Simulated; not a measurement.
# MgO (Fm-3m): Li_Mg-Sb_O, q = 0, part 2 of 2

Wanted: the geometry of Li_Mg-Sb_O at charge 0 in MgO (Fm-3m), and the states that it brings. We take a cell of 54 host atoms with 1 Mg and 1 O taken out and 1 Li and 1 Sb put in.

Plane-wave PAW DFT, r2SCAN; relaxation and single points of a defect supercell.

So far: The structure; Geometry, r2SCAN.

## 3. Levels and charges at this geometry

Level of this step: plane-wave PAW DFT, r2SCAN; single point of a neutral defect supercell on the structure relaxed with r2SCAN; PAW set soft_1.

Defect states can disperse in a cell of this size, so the energy is taken again at a 2×2×2 shifted mesh, on the relaxed structure. This run also reports how far each state near the gap is spread, and the spin density at the nuclei.

The sampling is now a 2×2×2 shifted mesh.

Contents of q0_M2.point/input.yaml:

```yaml
crystal:
  checkpoint: "../q0_M2.relax.run"
  host: checkpoint
basis:
  ecutwfc: 500
  xc_grid: 2
hamiltonian:
  xc: r2scan
  pseudopotentials: { kind: paw, paw: { folder: soft_1 } }
kpoints:
  mp_grid: { grid: [2, 2, 2], shift: [0.5, 0.5, 0.5] }
magnetization:
  spin_polarized: true
  initial_magnetization: 2
  spin_locking: { lock_magnetization: hard }
scf:
  occupations: { method: fermi_dirac, width: 0.01 }
  max_iter: 100
output:
  forces: true
  eigenvalues: true
  charged_corrections:
    epsilon: 3.24
    static_epsilon: 10.37
    defect_position: [0.583333, 0.583333, 0.416667]
  eigenstates: { localisation: true }
  populations: true
  efg: {}
  band_densities: [{ bands: [v1, v1] }, { bands: [c1, c1] }]
  write_density: true
  write_potential: true
  volumetric_format: npy
  elf: true
checkpoint:
  read: "../q0_M2.relax.run"
  write: "../q0_M2.point.run"
  compress: false
  write_wavefunctions: false
  write_every: 100000
```

Run with:

```console
> dft run input.yaml --threads 4 --pin off --max-ram 7536MiB --backend cpu --events-out ev --progress --plain --runs-dir out
```

Numbers of over 12 decimals in the logs are rounded to 6 here.

Output:

```text
[...]
crystal.checkpoint: the structure is that of <dir>, a `relax` run, at its step 11: its result, under r2scan at a charge of 0 e; 54 atoms read, 0 with a starting moment; crystal.structure_sha256 for this input is
Sb: output.efg is read without spin–orbit coupling, which moves field gradients at and beside such atoms by some per cent and up to a factor of two; PAW files take it under magnetization.noncollinear and magnetization.spin_orbit
[...]
Crystal: 54 atoms, lattice volume = 502.776 Å³
Basis set: ecut = 500 eV, 12675 PW (Γ), exchange–correlation on 144×144×144 points (8 copies of the dense FFT grid, shifted against one another)
Bands: 272, of which v1, the nominal top of the filled ones, is band 217 counted from 1 (216 counted from 0)
Symmetry: 1 space group operations
[...]
k-points: 4 of 8 (time reversal used)
[...]
Stability of the state it starts from, as read at its close in the collinear treatment: not read, because the mixer in use, unlike msr1, does not test its closes by its own steps (another_mixer); its run was given moments
Starting moments: Σ|m| = 2 μB on 54 of 54 sites; this step starts from the density that it was given
[...]
SCF iter  11: F=-71650.656510 eV  HF=-71650.656510 eV  |F-HF|=3.61e-9  |Δ(HF+E_count)|=   5.26e-8  Δρ=1.18e-6 (↑9.98e-7 ↓1.18e-6)  dr2=1.67e-8  dr2_τ=2.24e-10  dr2_m=8.05e-10  M=2.000 μB ∫|m|=2.210 μB  ethr=2.30e-11  ⟨swp⟩=8.6  Hψ=12360  notcnv=0
SCF 1 converged in 11 iterations: F = -71650.656510 eV  dr2 = 1.67e-8
[...]
this state was not tested for a lower state beside it, because the mixer in use, unlike msr1, does not test its closes by its own steps (another_mixer; see scf.mixing.algorithm and scf.lower_state_search)
SCF converged after 11 iterations
Magnetization: 2.0000 μB (218.0000 up, 216.0000 down)
Absolute magnetization: 2.2081 μB (∫|ρ↑−ρ↓|, with the PAW one-centre terms)
[...]
Per-site moments (μB) at R_I (Å): [(-2.1214110439504015e-5, 0.833572), (0.00295386, 0.859056), (0.00104915, 0.857548), [... 51 left out ...]
Free energy (F): -71650.656510 eV
[...]
Internal energy: -71650.656510 eV  (E = F + TS)
E sigma→0 (E₀):  -71650.656510 eV
Fermi energy:    10.995034 (↑ 12.421522, ↓ 10.995034) eV
[...]
--- Forces (eV/Å), atoms counted from 1 ---
  atom   1  Mg     0.00175675     0.00089591    -0.00296526
  atom   2  O      0.00125227     0.00216855    -0.00710763
  [... 25 atoms left out ...]
  atom  28  Sb    -0.08643840    -0.08483428     0.07290631
  [... 3 atoms left out ...]
  atom  32  O      0.01903130     0.12501083    -0.06944288
  atom  33  Mg     0.01936444    -0.01861912     0.02997094
  atom  34  O     -0.04576139    -0.01646176    -0.01842146
  atom  35  Mg     0.03223713    -0.01587562    -0.03812468
  [... 8 atoms left out ...]
  atom  44  O      0.12601769     0.01804255    -0.06730070
  atom  45  Mg    -0.01569135     0.01566560     0.03096552
  atom  46  O     -0.01601482    -0.04608539    -0.01633970
  atom  47  Mg    -0.01796768     0.03374721    -0.03888302
  [... 3 atoms left out ...]
  atom  51  Li    -0.02000361    -0.01928091    -0.01642527
  [... 3 atoms left out ...]
  max |Σ_I F_I| component: 2.01e-2 eV/Å
--- PAW observables at the nuclei: V_zz in 10²¹ V/m², potentials from the cell's mean, atoms counted from 1 ---
  [... 54 lines on atoms farther from the defect left out ...]
  atom  28  Sb V_zz =   -80.673652   η = 0.0209   by run symmetry: allowed
            electrostatic potential = -8410.223836 V   contact ρ = 1435321.993528 e/Å³   contact ρ_s (e/Å³): all electrons +5.573763, valence +4.667333
  [... 6 lines on atoms farther from the defect left out ...]
  atom  32  O  V_zz =    +1.408896   η = 0.2091   by run symmetry: allowed
[...]
atom  33  Mg V_zz =    -2.514200   η = 0.5685   by run symmetry: allowed
[...]
atom  34  O  V_zz =    -2.824108   η = 0.2344   by run symmetry: allowed
[...]
atom  35  Mg V_zz =    -1.841652   η = 0.1554   by run symmetry: allowed
[...]
atom  44  O  V_zz =    +1.408431   η = 0.2076   by run symmetry: allowed
[...]
atom  45  Mg V_zz =    -2.513720   η = 0.5724   by run symmetry: allowed
[...]
atom  46  O  V_zz =    -2.825832   η = 0.2349   by run symmetry: allowed
[...]
atom  47  Mg V_zz =    -1.840587   η = 0.1607   by run symmetry: allowed
[...]
atom  51  Li V_zz =    +0.361626   η = 0.5229   by run symmetry: allowed
[...]
--- Band table (eV; the first three rows and the last of 8) ---
[...]
[... further k-points left out ...]
--- Löwdin populations: 54 sites ---
  site symbol       q [e]    m [muB]
     0     Mg      8.4207    -0.0000
     1      O      7.4231     0.0031
  [... 25 atoms left out ...]
    27     Sb     15.9006     1.3407
  [... 3 atoms left out ...]
    31      O      7.3486     0.1432
    32     Mg      8.4418     0.0009
    33      O      7.4082     0.0346
    34     Mg      8.4413     0.0065
  [... 8 atoms left out ...]
    43      O      7.3486     0.1433
    44     Mg      8.4418     0.0009
    45      O      7.4082     0.0346
    46     Mg      8.4413     0.0065
  [... 3 atoms left out ...]
    50     Li      2.3069     0.0041
  [... 3 atoms left out ...]
  spilling = 0.008504 (of n_electrons = 434.000000)
--- Band densities, each state counted as filled ---
  window                                       electrons  max residual (eV)  cut levels
  bands: [v1, v1]                    1.000000 + 1.000000             4.7e-4           0
  bands: [c1, c1]                    1.000000 + 1.000000             1.7e-4           0
```

It took 2.7 min on 4 threads of Intel Xeon Platinum 8259CL at 2.50GHz (Skylake/Cascade Lake), shared host; peak memory 4 GiB.

The column dr2 measures how far the density is from self-consistency, as an energy; F and HF (Harris–Foulkes) agree once it is small.

Under r2SCAN at a 2×2×2 shifted mesh the largest force component on this structure is 0.13 eV/Å, so it isn't at rest in these settings.

States next to the filling edge at the first k-point, on the run's own zero (eigenstates.tsv). The participation number counts the atoms that a state is spread over, of 54; bands count from 0.

```
spin  band  energy (eV)  occupation  participation  largest share on  share
down   210        7.736        1.00           16.0               O32   0.12
down   211        7.762        1.00           21.9               O44   0.08
down   212        7.862        1.00           13.9               O34   0.12
down   213        7.947        1.00           24.6               O34   0.06
down   214        7.979        1.00           12.5                O2   0.15
down   215       10.666        1.00            5.6              Sb28   0.39
down   216       11.670        0.00            5.1              Sb28   0.41
down   217       11.798        0.00            5.2              Sb28   0.39
down   218       14.486        0.00           52.3                O6   0.03
down   219       16.265        0.00           51.9               O54   0.03
down   220       16.736        0.00           46.3              Li51   0.05
  up   212        7.761        1.00           12.9                O2   0.16
  up   213        7.904        1.00           23.2                O4   0.08
  up   214        7.917        1.00           23.0               O34   0.07
  up   215       10.229        1.00            5.8              Sb28   0.37
  up   216       10.242        1.00            5.9              Sb28   0.37
  up   217       10.374        1.00            5.8              Sb28   0.37
  up   218       14.469        0.00           52.3                O6   0.03
  up   219       16.231        0.00           52.0               O54   0.03
  up   220       16.566        0.00           36.1              Li51   0.07
  up   221       16.702        0.00           41.7              Sb28   0.04
  up   222       16.716        0.00           44.8               O30   0.06
```

Under r2SCAN at the first k-point of a 2×2×2 shifted mesh, the highest filled state is spin down, spread over 6 of 54 atoms, and the lowest empty one, 1.00 eV above it, is spin down, spread over 5 of 54 atoms.

Löwdin populations of the atoms near the centre, and their excess over far atoms of the same element, which can also hold differences between inequivalent host sites (the log counts sites from 0):

```
atom  distance from the centre (Å)  electrons  excess
Sb28                          0.58     15.901       -
Li51                          1.66      2.307       -
 O32                          2.48      7.349  -0.078
 O44                          2.49      7.349  -0.078
 O34                          2.51      7.408  -0.018
 O46                          2.52      7.408  -0.018
Mg35                          2.59      8.441   0.008
Mg47                          2.59      8.441   0.008
```

The largest moments in the atoms' spheres: Sb28 0.31, O44 0.14, O32 0.14, O16 0.06, O40 0.06, O24 0.04 μB.

Contact couplings A = (2/3) μ0 ge μB gN μN ρs / (2S h), for each element's most abundant magnetic isotope:

```
atom  isotope  distance from the centre (Å)  contact spin density (e/Å³)  A (MHz)
Sb28    121Sb                          0.58                         5.57    444.6
 O44      17O                          2.49                         1.04    -46.6
 O32      17O                          2.48                         1.04    -46.6
 O16      17O                          3.20                        0.492    -22.1
 O40      17O                          3.20                        0.491    -22.1
Li51      7Li                          1.66                        0.124     16.0
 O24      17O                          3.79                        0.277    -12.4
 O12      17O                          3.79                        0.276    -12.4
Mg35     25Mg                          2.59                        0.402     -8.2
Mg47     25Mg                          2.59                        0.402     -8.2
```

Spin density in the ab plane at fractional z = 0.417, through the centre, with atoms of Sb and Li within 0.45 Å of it.

Ten even steps from '_' (-0.02 e/Å³) to '@' (0.15 e/Å³), each cell a mean:
```
..................................................
..................................................
..................................................
..................................................
..................................................
..................::::::::........................
................::==++++==--::....................
................--++%%@@%%**==--..................
................--++@@@@##****++--................
................::==****++++==**++--..............
..................::--::::++**++**==::............
......................____..==++##**--............
....................______..--**@@%%==::..........
....................______..==%%@@%%==::..........
......................____..--**##**==::..........
..............................--==--::............
................................::................
..................................................
..................................................
..................................................
..................................................
..................................................
..................................................
..................................................
```
Columns run along a (8.9 Å), rows up along b (8.9 Å). Atoms in or near the plane, at fractional coordinates: Sb at (0.54, 0.54), Li at (0.71, 0.71).

ELF in the ab plane at fractional z = 0.417, through the centre, with atoms of Sb and Li within 0.45 Å of it. It is the smooth field of the valence electrons, not physical close to the nuclei.

Ten even steps from '0' (0.03) to '9' (0.81), each cell a mean:
```
1046620220377501211575112
1059982010289950101799610
0059997200179995001799971
0048999610158998401599995
2015899620014686310268997
1001456411111231000024665
0000001112455420010000000
0012000014655662031010011
1047610015643357300155112
1059972005741015730389721
0059997204851002562389972
1038999612884101463169996
3015899730487532454137997
2001466520158876554103455
0000000100013677652100000
0011000100111111221110011
1046610210366300001354012
1059972010389840001688611
0059997200389993001799961
0048999610279998300599995
2015899730047998510269997
1001466520003566410025665
0000000000000001000000000
0012100100132001100220011
```
Columns run along a (8.9 Å), rows up along b (8.9 Å). Atoms in or near the plane, at fractional coordinates: Sb at (0.54, 0.54), Li at (0.71, 0.71).

Valence density in the ab plane at fractional z = 0.417, through the centre, with atoms of Sb and Li within 0.45 Å of it. It is the smooth field of the valence electrons, not physical close to the nuclei.

Ten steps, logarithmic in the rise over the least value, from '_' (0 e/Å³) to '@' (10 e/Å³), each cell a mean:
```
==::::::::..::++**--::::--::::==++--..::::::..--++
--::--====--::--==--::--====--::----::--====--::--
....--==++++--::......--++++==--......--++**++--..
____::==++++==::..____::==++==--..__..::==++++==::
..____::--====::..____..::------..____..::==++==::
..______..::::::..______....::::::..____..::----::
__________............::::......==++::______..::::
::__........::......::------::..==**==....__..--==
==::::::::::::::..::--==****++--::::--::::::::--**
--::--====--::....::--++%%@@%%++--....::--==--::--
....--==**++==::....--++%%@@@@##==::..::==++++==::
..__::==++**++--....::--**%%@@%%++--....--==++==--
..____::==++==--..__..::--++##**++--..__..--====--
..______::----::..____..::--====--::..____..::--::
..________..::::..______....::::::::..______..::::
::________..::==::______..............______..==++
==::::::::..::++++::..::::::..::::....::::::..==**
--::::====--::----::::--====--::::::..--====--::--
....::==++++==::....::==++**==::......--++++++--..
____..--++**==--..__..--++**++--::__..::==++++==::
..____::--====--..____..--++++--::____..::==++==::
..______..----::..______..::----::______..::----::
__________..::::..________..::::..__________..::::
::____..____::==--..........::====..__....__..--==
```
Columns run along a (8.9 Å), rows up along b (8.9 Å). Atoms in or near the plane, at fractional coordinates: Sb at (0.54, 0.54), Li at (0.71, 0.71).

From the caveats of place-levels on the r2SCAN run of this state at a 2×2×2 shifted mesh, each cut to its opening words:

- charge 0 (2 μB): its alignment with the host at atomic sites is doubtful: the cell is too small to show whether the defect's potential has decayed: take a larger one
- charge 0 (2 μB): the far atoms show a dipole or second moment of the defect's charge, for which the correction takes or leaves out 2.537 eV: further moments aren't read, and [...]
- charge 0 (2 μB): flagged: stability check not made

## 4. Outcome

| Quantity | Value |
| --- | --- |
| charge | 0 |
| total moment | 2.00 μB, locked in the input |
| energy gained in the first finished relaxation of this state as set up | 9.35 eV, from the randomly displaced start |
| largest displacement from the ideal sites | 0.78 Å |
| atoms nearest to the centre | Sb 0.58, Li 1.66, O 2.48, O 2.49, O 2.51, O 2.52 Å |
| highest filled state at the first k-point | spin down, spread over 6 of 54 atoms |
| lowest empty state at the first k-point | 1.00 eV above it, spin down, spread over 5 of 54 atoms |
| largest contact hyperfine coupling | 445 MHz (121Sb, Sb28) |

At charge 0 the cell relaxes by 9.35 eV from its start (a figure that depends in part on that start) in its first finished relaxation; after the last one (r2SCAN) atoms stand up to 0.78 Å from the ideal sites; at the first k-point the highest filled state is spread over 6 of 54 atoms and the lowest empty one lies 1.00 eV above it. place-levels (r2SCAN) holds charge 0 at 2 μB (lowest) and 0 μB (0.31 eV over the lowest), and puts (+1/0) at 2.69 eV and (0/−1) at 3.33 eV above the valence top, with a gap of 5.68 eV. The energy fell by 9.351 eV from the randomly displaced start; against the sites as typed, Li51 ends farthest off, by 0.78 Å, once the mean shift is taken out. Limits: the images are only 8.9 Å apart; r2SCAN makes the gap too small and tends to spread out bound carriers; spin–orbit coupling, which can matter with heavy atoms, is left out; force components of up to 0.13 eV/Å remain in a run at the final settings.

[Logs are printed without paths, hosts, clocks, repeated set-up lines and the standing remarks that a program may print on its own settings, such as how far it seeks lower states.]

[Hosts, paths, dates, database ids (printed as entryN), source tags and the programs' standing remarks are cut or masked in the printed files.]

[A defect's name tells the site on which it was built; relaxed atoms can leave that site.]

[For some hosts the program warned that the k-mesh of the response run may be too coarse for force constants and the static dielectric constant; such warnings are not shown here.]
